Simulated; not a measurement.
# BAs (F-43m): optical mode 3 T2, moving along [-110] against strain, fitted and tested on a withheld row

System: BAs (F-43m), 1 B and 1 As in the cell. From the study “BAs (F-43m): modes against uniaxial strain along [110]”.

Method: DFT PBE, scalar-relativistic, plane waves, PAW; PAW set soft_1. Settings shared by all rows: cutoff 420 eV. These are harmonic frequencies at zero temperature: anharmonic shifts, linewidths and thermal expansion are left out. Only the zone centre was solved, so an instability at another wavevector cannot show here.

Without the LO-TO term; optical modes are counted from below at rest and tracked from member to member by their patterns, and modes that stay within 0.3 cm⁻¹ of each other stand once; labels, where given, are those at rest; the edges not held and the atoms are relaxed in each cell.

The table, with one value held back:

| strain (%) | optical mode 3 T2, moving along [-110] (cm⁻¹) |
| --- | --- |
| -4 | 679.68 |
| -3 | 678.78 |
| -2 | 678.12 |
| -1 | 677.58 |
| 0 | 677.20 |
| 1 | ? |
| 2 | 676.95 |
| 3 | 676.99 |
| 4 | 677.19 |

What optical mode 3 T2, moving along [-110] should the row at strain = 1 % hold? Fit a suitable law to the other rows.

**Law.** A mode that keeps its pattern shifts smoothly with strain, linearly at first; a cubic holds the slope and its change. In symbols, ω = c0 + c1 x + c2 x² + c3 x³, x in %, with optical mode 3 T2, moving along [-110] in cm⁻¹.

**Fit.** Least squares on 8 rows gives c0 = 677.215, c1 = -0.28485, c2 = 0.076037 and c3 = -0.0016314.

| strain (%) | computed | fit | computed − fit |
| --- | --- | --- | --- |
| -4 | 679.68 | 679.675 | 0.005 |
| -3 | 678.78 | 678.798 | -0.018 |
| -2 | 678.12 | 678.102 | 0.018 |
| -1 | 677.58 | 677.578 | 0.002 |
| 0 | 677.20 | 677.215 | -0.015 |
| 2 | 676.95 | 676.936 | 0.014 |
| 3 | 676.99 | 677.001 | -0.011 |
| 4 | 677.19 | 677.188 | 0.002 |

At zero strain the mode shifts by -0.285 cm⁻¹, or -0.0421 %, for each percent of strain.

**Prediction.** At strain = 1 % the law predicts 677.005 cm⁻¹. The computed value is 677.00 cm⁻¹, within one unit of its last digit of the prediction. The row lies between fitted rows, so this is an interpolation. The miss is of the size of the rounding of the printed values.

Measured cost of this study's runs, whether or not they are used above (PBE, BAs, 2 atoms, cutoff 420 eV), all on 4 threads of Arm Neoverse V2, shared host:

| run | k-mesh | runs | wall time |
| --- | --- | --- | --- |
| cell relaxation | 10×10×10 | 1 | 2.1 s |
| cell relaxation | 12×12×12 | 9 | 2.5 to 12 s each |
| DFPT phonons | 12×12×12 | 9 | 15 to 19 s each |

[Hosts, paths, dates, database ids (printed as entryN), source tags and the programs' standing remarks are cut or masked in the printed files.]
